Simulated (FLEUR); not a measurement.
# Collinear magnetic orders of CrSe2 with FLEUR, part 2 of 3

Aim: find out whether CrSe2 carries moments, and which collinear order costs least.

FLEUR MaX-R8.1; LDA (VWN) with U = 4.4 eV, J = 0.9 eV on Cr d; all-electron FLAPW, Dirac cores, scalar-relativistic bands.

So far, largest spin moment in the muffin-tin sphere (μB): step 2 (run 1 (ferro +)) 2.90.

## Step 3: Order 2, typed as antiferro q=(0,1/2,1/2) +-

An opposed order shows whether neighbours prefer unlike signs.

The cell is doubled to 6 atoms to hold this order. Its mesh is not equivalent to the first one. The k list default-1 (kpts.xml, not shown) is a Γ-centred 8×4×4 mesh.

Input file inp.xml:

```
<?xml version="1.0" encoding="UTF-8" standalone="no"?>
<fleurInput fleurInputVersion="0.39">
   <comment>
      CrSe2
   </comment>
   <calculationSetup>
      <cutoffs Kmax="3.6" Gmax="10.8" GmaxXC="10.8" numbands="0"/>
      <scfLoop itmax="130" minDistance="0.0001" maxIterBroyd="15" imix="Anderson" alpha="0.05" precondParam="0.0" spinf="2.0" sdNocoIR="T"/>
      <coreElectrons ctail="T" frcor="F" kcrel="0" coretail_lmax="0"/>
      <xcFunctional name="vwn" relativisticCorrections="F"/>
      <magnetism jspins="2"/>
      <soc l_soc="F" theta="0.0" phi="0.0" spav="F"/>
      <expertModes spex="0" secvar="F"/>
      <geometryOptimization l_f="F" forcealpha="1.0" forcemix="BFGS" epsdisp="0.00001" epsforce="0.00001"/>
      <ldaU l_linMix="F" mixParam="0.05" spinf="1.0"/>
   </calculationSetup>
   <cell>
      <bzIntegration valenceElectrons="92.0" mode="hist" fermiSmearingEnergy="0.00110248">
         <kPointListSelection listName="default-1"/>
         <xi:include xmlns:xi="http://www.w3.org/2001/XInclude" href="kpts.xml"> </xi:include>
      </bzIntegration>
      <xi:include xmlns:xi="http://www.w3.org/2001/XInclude" href="sym.xml"> </xi:include>
      <bulkLattice scale="1.0">
         <bravaisMatrix>
            <row-1>    6.6670781183708128     0.0000000000000000     0.0000000000000000</row-1>
            <row-2>   -6.6670781183708128    11.5477180388949066     0.0000000000000000</row-2>
            <row-3>   -3.3335390591854064     5.7738590194474533    10.9094396806507401</row-3>
         </bravaisMatrix>
      </bulkLattice>
   </cell>
   <atomSpecies>
      <species name="Chromium (3.000" element="Cr" atomicNumber="24">
         <mtSphere radius="2.29" gridPoints="757" logIncrement="0.016"/>
         <atomicCutoffs lmax="8" lnonsphr="6"/>
         <electronConfig flipSpins="F">
            <coreConfig>(1s1/2) (2s1/2) (2p1/2) (2p3/2)</coreConfig>
            <valenceConfig>(3s1/2) (3p1/2) (3p3/2) (4s1/2) (3d3/2) (3d5/2)</valenceConfig>
            <stateOccupation state="(4s1/2)" spinUp="0.5" spinDown="0.5"/>
            <stateOccupation state="(3d3/2)" spinUp="1.0" spinDown="1.0"/>
            <stateOccupation state="(3d5/2)" spinUp="3.0" spinDown="0.0"/>
         </electronConfig>
         <energyParameters s="4" p="4" d="3" f="4"/>
         <ldaU l="2" U="4.4" J="0.9" l_amf="F"/>
         <lo type="SCLO" l="0" n="3" eDeriv="0"/>
         <lo type="SCLO" l="1" n="3" eDeriv="0"/>
      </species>
      <species name="Chromium (-3.000" element="Cr" atomicNumber="24">
         <mtSphere radius="2.29" gridPoints="757" logIncrement="0.016"/>
         <atomicCutoffs lmax="8" lnonsphr="6"/>
         <electronConfig flipSpins="F">
            <coreConfig>(1s1/2) (2s1/2) (2p1/2) (2p3/2)</coreConfig>
            <valenceConfig>(3s1/2) (3p1/2) (3p3/2) (4s1/2) (3d3/2) (3d5/2)</valenceConfig>
            <stateOccupation state="(4s1/2)" spinUp="0.5" spinDown="0.5"/>
            <stateOccupation state="(3d3/2)" spinUp="1.0" spinDown="1.0"/>
            <stateOccupation state="(3d5/2)" spinUp="0.0" spinDown="3.0"/>
         </electronConfig>
         <energyParameters s="4" p="4" d="3" f="4"/>
         <ldaU l="2" U="4.4" J="0.9" l_amf="F"/>
         <lo type="SCLO" l="0" n="3" eDeriv="0"/>
         <lo type="SCLO" l="1" n="3" eDeriv="0"/>
      </species>
      <species name="Selenium (Se)" element="Se" atomicNumber="34">
         <mtSphere radius="2.29" gridPoints="757" logIncrement="0.016"/>
         <atomicCutoffs lmax="8" lnonsphr="6"/>
         <electronConfig flipSpins="F">
            <coreConfig>(1s1/2) (2s1/2) (2p1/2) (2p3/2) (3s1/2) (3p1/2) (3p3/2)</coreConfig>
            <valenceConfig>(4s1/2) (3d3/2) (3d5/2) (4p1/2) (4p3/2)</valenceConfig>
            <stateOccupation state="(4p1/2)" spinUp="0.666667" spinDown="0.666667"/>
            <stateOccupation state="(4p3/2)" spinUp="1.333333" spinDown="1.333333"/>
         </electronConfig>
         <energyParameters s="4" p="4" d="3" f="4"/>
      </species>
   </atomSpecies>
   <atomGroups>
      <atomGroup species="Chromium (3.000">
         <relPos label="                   1">.0000000000 .0000000000 .0000000000</relPos>
         <force calculate="T" relaxXYZ="TTT"/>
      </atomGroup>
      <atomGroup species="Chromium (-3.000">
         <relPos label="                   2">.0000000000 1.000/2.000 .0000000000</relPos>
         <force calculate="T" relaxXYZ="TTT"/>
      </atomGroup>
      <atomGroup species="Selenium (Se)">
         <relPos label="                   3">-1.000/3.000 -.2097588400 -.2471489900</relPos>
         <relPos label="                   5">1.000/3.000 .2097588400 .2471489900</relPos>
         <force calculate="T" relaxXYZ="TTT"/>
      </atomGroup>
      <atomGroup species="Selenium (Se)">
         <relPos label="                   4">-1.000/3.000 .2902411600 -.2471489900</relPos>
         <relPos label="                   6">1.000/3.000 -.2902411600 .2471489900</relPos>
         <force calculate="T" relaxXYZ="TTT"/>
      </atomGroup>
   </atomGroups>
   <output dos="F" band="F" slice="F">
      <bandDOS minEnergy="-.5*Htr" maxEnergy="0.5*Htr" sigma="0.015" storeEVData="T"/>
      <plotting iplot="0" polar="F">
         <plot TwoD="T" vec1="  1.0  0.0  0.0" vec2="  0.0  1.0  0.0" vec3="  0.0  0.0  1.0" zero="  0.0  0.0  0.0" file="plot"/>
      </plotting>
      <moessbauerParams electricFieldGradient="F" isomerShift="F" coreHyperfine="F" valenceHyperfine="F"/>
   </output>
</fleurInput>
```

Input file crystal.txt:

```
CrSe2
&input film=F cartesian=F /
3.52806580360  0.00000000000  0.00000000000
-3.52806580360  6.11078922420  0.00000000000
-1.76403290180  3.05539461210  5.77302686280
1.8897261246
1.0 1.0 1.0

6
24 0.00000000000  0.00000000000  0.00000000000 : 3.000
24 0.00000000000  0.50000000000  0.00000000000 : -3.000
34 0.66666666500  0.79024116000  0.75285101000
34 0.66666666500  0.29024116000  0.75285101000
34 0.33333333500  0.20975884000  0.24714899000
34 0.33333333500  0.70975884000  0.24714899000

&kpt div1=8 div2=4 div3=4 gamma=T /
```

Run with:

```
$ OMP_NUM_THREADS=1 inpgen -f crystal.txt > inpgen.log  # inp.xml is then edited as shown
$ OMP_NUM_THREADS=1 mpirun -n 4 fleur_MPI > fleur.log
```

The log of the run:

```text
[banner, memory and clock lines left out]
Welcome to FLEUR        (www.flapw.de)
      MaX-Release 8.1          (www.max-centre.eu)

 ========== k-point set info ==========
 Selected k-point list: default-1
 k-point list type: mesh
 8 x 4 x 4
 Number of k points: 68

 ------------Calculation Setup---------------------------
 Number of PE/node        :            4
 Number of OMP-threads    :            1
 k-points in parallel     :            4
 pe's per k-point         :            1
 No of k-point loops      :           17
 Eigenvalue solver        :       lapack
 Number of basis functions:          715
 Approximate size of matrices (H+S) per k-point:         0.008 GB
 no density matrix found ... skipping LDA+U
 Reset of history
 Iteration:     1   Distance:      23.65096093 me/bohr^3
 Iteration:     2   Distance:      19.21047914 me/bohr^3
 Iteration:     3   Distance:      11.63035110 me/bohr^3
 Iteration:     4   Distance:      10.36106827 me/bohr^3
 Iteration:     5   Distance:       8.13593159 me/bohr^3
 Iteration:     6   Distance:       3.03714770 me/bohr^3
 Iteration:     7   Distance:       2.63397317 me/bohr^3
 Iteration:     8   Distance:       1.91404748 me/bohr^3
 Iteration:     9   Distance:       1.05115982 me/bohr^3
 Iteration:    10   Distance:       0.19342482 me/bohr^3
 Iteration:    11   Distance:       0.26601889 me/bohr^3
 Iteration:    12   Distance:       0.06858491 me/bohr^3
 Iteration:    13   Distance:       0.06339684 me/bohr^3
 Iteration:    14   Distance:       0.03107411 me/bohr^3
 Iteration:    15   Distance:       0.03174044 me/bohr^3
 Iteration:    16   Distance:       0.01368434 me/bohr^3
 Iteration:    17   Distance:       0.01237960 me/bohr^3
 Iteration:    18   Distance:       0.00646378 me/bohr^3
 Iteration:    19   Distance:       0.00632814 me/bohr^3
 Iteration:    20   Distance:       0.00156104 me/bohr^3
 Iteration:    21   Distance:       0.00083048 me/bohr^3
 Iteration:    22   Distance:       0.00079811 me/bohr^3
 Iteration:    23   Distance:       0.00024283 me/bohr^3
 Iteration:    24   Distance:       0.00007026 me/bohr^3

 ********************************************************************
 Run finished successfully
 Stop message:
   all done
 ********************************************************************

--- out.xml (last complete iteration) ---
<iteration numberForCurrentRun="   24" overallNumber="   24">
         [... left out ...]
         <bandgap value="0.0000012750" units="eV"/>
         <sumValenceSingleParticleEnergies value="-85.8951745116" units="Htr"/>
         <FermiEnergy value="0.1985720332" units="Htr"/>
         <valenceDensity>
            <mtCharges spin="1">
               <mtCharge atomType="1" total="7.6750856" s="1.1317246" p="3.1337712" d="3.3939107" f="0.0130855"/>
               <mtCharge atomType="2" total="4.8528583" s="1.1167512" p="3.1135982" d="0.6072423" f="0.0124411"/>
               <mtCharge atomType="3" total="7.0894023" s="0.7859572" p="1.2967507" d="5.0019835" f="0.0035805"/>
               <mtCharge atomType="4" total="7.0858890" s="0.7850250" p="1.2917162" d="5.0028197" f="0.0047773"/>
            </mtCharges>
            <mtCharges spin="2">
               <mtCharge atomType="1" total="4.8528597" s="1.1167512" p="3.1135983" d="0.6072436" f="0.0124411"/>
               <mtCharge atomType="2" total="7.6750828" s="1.1317245" p="3.1337711" d="3.3939080" f="0.0130855"/>
               <mtCharge atomType="3" total="7.0858888" s="0.7850250" p="1.2917160" d="5.0028197" f="0.0047773"/>
               <mtCharge atomType="4" total="7.0894023" s="0.7859572" p="1.2967507" d="5.0019835" f="0.0035805"/>
            </mtCharges>
            <spinDependentCharge spin="1" total="46.0000009" interstitial="5.1214743" mtSpheres="40.8785266"/>
            <spinDependentCharge spin="2" total="45.9999991" interstitial="5.1214744" mtSpheres="40.8785247"/>
            <totalCharge value="92.0000000000"/>
         </valenceDensity>
         [... left out ...]
         <magneticMomentsInMTSpheres units="muBohr">
            <globalMagMoment atomType="1" vec="0.00000   0.00000   2.82223"/>
            <localMagMoment atomType="1" vec="0.00000   0.00000   2.82223"/>
            <globalMagMoment atomType="2" vec="0.00000   0.00000  -2.82222"/>
            <localMagMoment atomType="2" vec="0.00000   0.00000  -2.82222"/>
            <globalMagMoment atomType="3" vec="0.00000   0.00000   0.00351"/>
            <localMagMoment atomType="3" vec="0.00000   0.00000   0.00351"/>
            <globalMagMoment atomType="4" vec="0.00000   0.00000  -0.00351"/>
            <localMagMoment atomType="4" vec="0.00000   0.00000  -0.00351"/>
         </magneticMomentsInMTSpheres>
         [... left out ...]
         <totalEnergy value="   -11806.0002547116" units="Htr">
            <sumOfEigenvalues value="    -6839.6814719492">
               <coreElectrons value="-6753.7862974376"/>
               <valenceElectrons value="-85.8951745116"/>
            </sumOfEigenvalues>
            <densityCoulombPotentialIntegral value="-18323.9393222685"/>
            <densityEffectivePotentialIntegral value="-18897.4447458290"/>
            <chargeDenXCDenIntegral value="-433.0207802408"/>
            <FockExchangeEnergyValence value="0.0000000000"/>
            <FockExchangeEnergyCore value="0.0000000000"/>
         [... left out ...]
            <dftUCorrection value="-0.3663931884"/>
            <tkbTimesEntropy value="0.0003618576"/>
            <freeEnergy value="-11806.0006165692"/>
            <extrapolationTo0K value="-11806.0004356404"/>
         </totalEnergy>
         [... left out ...]
         <ldaUDensityMatrixConvergence>
            <distance spin="1" distance="0.000013"/>
            <distance spin="2" distance="0.000011"/>
         </ldaUDensityMatrixConvergence>
         <densityConvergence units="me/bohr^3">
            <chargeDensity spin="1" distance="0.0000437449"/>
            <chargeDensity spin="2" distance="0.0000409449"/>
            <overallChargeDensity distance="0.0000702609"/>
            <spinDensity distance="0.0000473668"/>
         </densityConvergence>
      </iteration>
```

Elapsed: 2.4 min, on 4 MPI ranks of Intel Xeon 6975P-C (Granite Rapids), shared host; peak memory 0.65 GiB.

Spin moment in the muffin-tin sphere by atom:

```csv
atom,spin moment in the muffin-tin sphere (μB)
Cr1,2.82
Cr2,-2.82
Se3,0.00
Se4,0.00
Se5,0.00
Se6,0.00
```

This step gave:

```yaml
free_energy: -321257.6428 eV
program_s_band_gap_on_this_mesh_in_a_metal_only_a_level_spacing: 1.28e-6 eV
magnetization: 0 μB
final_state: antiferromagnetic
```

It lies 66.3 meV a seeded atom over the first start, and its largest moment is 2.82 μB against 2.90 μB.

## Step 4: Run 3 (antiferro q=(0,0,1/2) +-)

An opposed order shows whether neighbours prefer unlike signs.

This order needs a doubled cell of 6 atoms. The mesh is halved along the doubled vector, so that both cells sample the same points. The k list default-1 (kpts.xml, not shown) is a Γ-centred 8×8×2 mesh.

inp.xml, as its differences from that of step 3:

```diff
@@ -24,5 +24,5 @@
          <bravaisMatrix>
-            <row-1>    6.6670781183708128     0.0000000000000000     0.0000000000000000</row-1>
-            <row-2>   -6.6670781183708128    11.5477180388949066     0.0000000000000000</row-2>
-            <row-3>   -3.3335390591854064     5.7738590194474533    10.9094396806507401</row-3>
+            <row-1>    6.6670781183330181     0.0000000000188973     0.0000000000000000</row-1>
+            <row-2>   -3.3335390591665091     5.7738590194852479     0.0000000000000000</row-2>
+            <row-3>    0.0000000000000000     0.0000000000000000    21.8188793613014802</row-3>
          </bravaisMatrix>
@@ -79,3 +79,3 @@
       <atomGroup species="Chromium (-3.000">
-         <relPos label="                   2">.0000000000 1.000/2.000 .0000000000</relPos>
+         <relPos label="                   2">.0000000000 .0000000000 1.000/2.000</relPos>
          <force calculate="T" relaxXYZ="TTT"/>
@@ -83,4 +83,4 @@
       <atomGroup species="Selenium (Se)">
-         <relPos label="                   3">-1.000/3.000 -.2097588400 -.2471489900</relPos>
-         <relPos label="                   5">1.000/3.000 .2097588400 .2471489900</relPos>
+         <relPos label="                   3">-1.000/3.000 1.000/3.000 .3764255050</relPos>
+         <relPos label="                   6">1.000/3.000 -1.000/3.000 -.3764255050</relPos>
          <force calculate="T" relaxXYZ="TTT"/>
@@ -88,4 +88,4 @@
       <atomGroup species="Selenium (Se)">
-         <relPos label="                   4">-1.000/3.000 .2902411600 -.2471489900</relPos>
-         <relPos label="                   6">1.000/3.000 -.2902411600 .2471489900</relPos>
+         <relPos label="                   4">-1.000/3.000 1.000/3.000 -.1235744950</relPos>
+         <relPos label="                   5">1.000/3.000 -1.000/3.000 .1235744950</relPos>
          <force calculate="T" relaxXYZ="TTT"/>
```

Input file crystal.txt:

```
CrSe2
&input film=F cartesian=F /
3.52806580358  0.00000000001  0.00000000000
-1.76403290179  3.05539461212  0.00000000000
0.00000000000  0.00000000000  11.54605372560
1.8897261246
1.0 1.0 1.0

6
24 0.00000000000  0.00000000000  0.00000000000 : 3.000
24 0.00000000000  0.00000000000  0.50000000000 : -3.000
34 0.66666666667  0.33333333333  0.37642550500
34 0.66666666667  0.33333333333  0.87642550500
34 0.33333333333  0.66666666667  0.12357449500
34 0.33333333333  0.66666666667  0.62357449500

&kpt div1=8 div2=8 div3=2 gamma=T /
```

The log of the run:

```text
[banner, memory and clock lines left out]
Welcome to FLEUR        (www.flapw.de)
      MaX-Release 8.1          (www.max-centre.eu)

 ========== k-point set info ==========
 Selected k-point list: default-1
 k-point list type: mesh
 8 x 8 x 2
 Number of k points: 20

 [... set-up left out ...]
 no density matrix found ... skipping LDA+U
 Reset of history
 Iteration:     1   Distance:      23.39246138 me/bohr^3
 Iteration:     2   Distance:      20.42430307 me/bohr^3
 Iteration:     3   Distance:      12.03673488 me/bohr^3
 Iteration:     4   Distance:       9.19550765 me/bohr^3
[...]
[... left out ...]
            <freeEnergy value="-11806.0047418046"/>
            <extrapolationTo0K value="-11806.0046269964"/>
         </totalEnergy>
         [... left out ...]
         <ldaUDensityMatrixConvergence>
            <distance spin="1" distance="0.000006"/>
            <distance spin="2" distance="0.000006"/>
         </ldaUDensityMatrixConvergence>
         <densityConvergence units="me/bohr^3">
            <chargeDensity spin="1" distance="0.0000437611"/>
            <chargeDensity spin="2" distance="0.0000442630"/>
            <overallChargeDensity distance="0.0000591522"/>
            <spinDensity distance="0.0000651882"/>
         </densityConvergence>
      </iteration>
```

The job ended after 41 s (4 MPI ranks; peak memory 0.38 GiB).

Spin moment in the muffin-tin sphere by atom:

```csv
atom,spin moment in the muffin-tin sphere (μB)
Cr1,2.92
Cr2,-2.92
Se3,0.17
Se4,-0.17
Se5,-0.17
Se6,0.17
```

Read from the output:

- free energy: -321257.7551 eV
- program's band gap on this mesh (in a metal only a level spacing): 3.45e-7 eV
- magnetization: 0 μB
- final state: antiferromagnetic

It lies 10.2 meV a seeded atom over the first start, and its largest moment is 2.92 μB against 2.90 μB.

(Continued in part 3 of 3.)

[Logs and program files are shortened in this print: banners, set-up blocks, solver, clock and traceback lines can be left out without a mark of their own.]

[Logs are printed without paths, hosts, clocks, repeated set-up lines and the standing remarks that a program may print on its own settings, such as how far it seeks lower states.]

[Hosts, paths, dates, database ids (printed as entryN), source tags and the programs' standing remarks are cut or masked in the printed files.]

[Where a cell is said to come from a database of computed structures, the database is the Materials Project.]
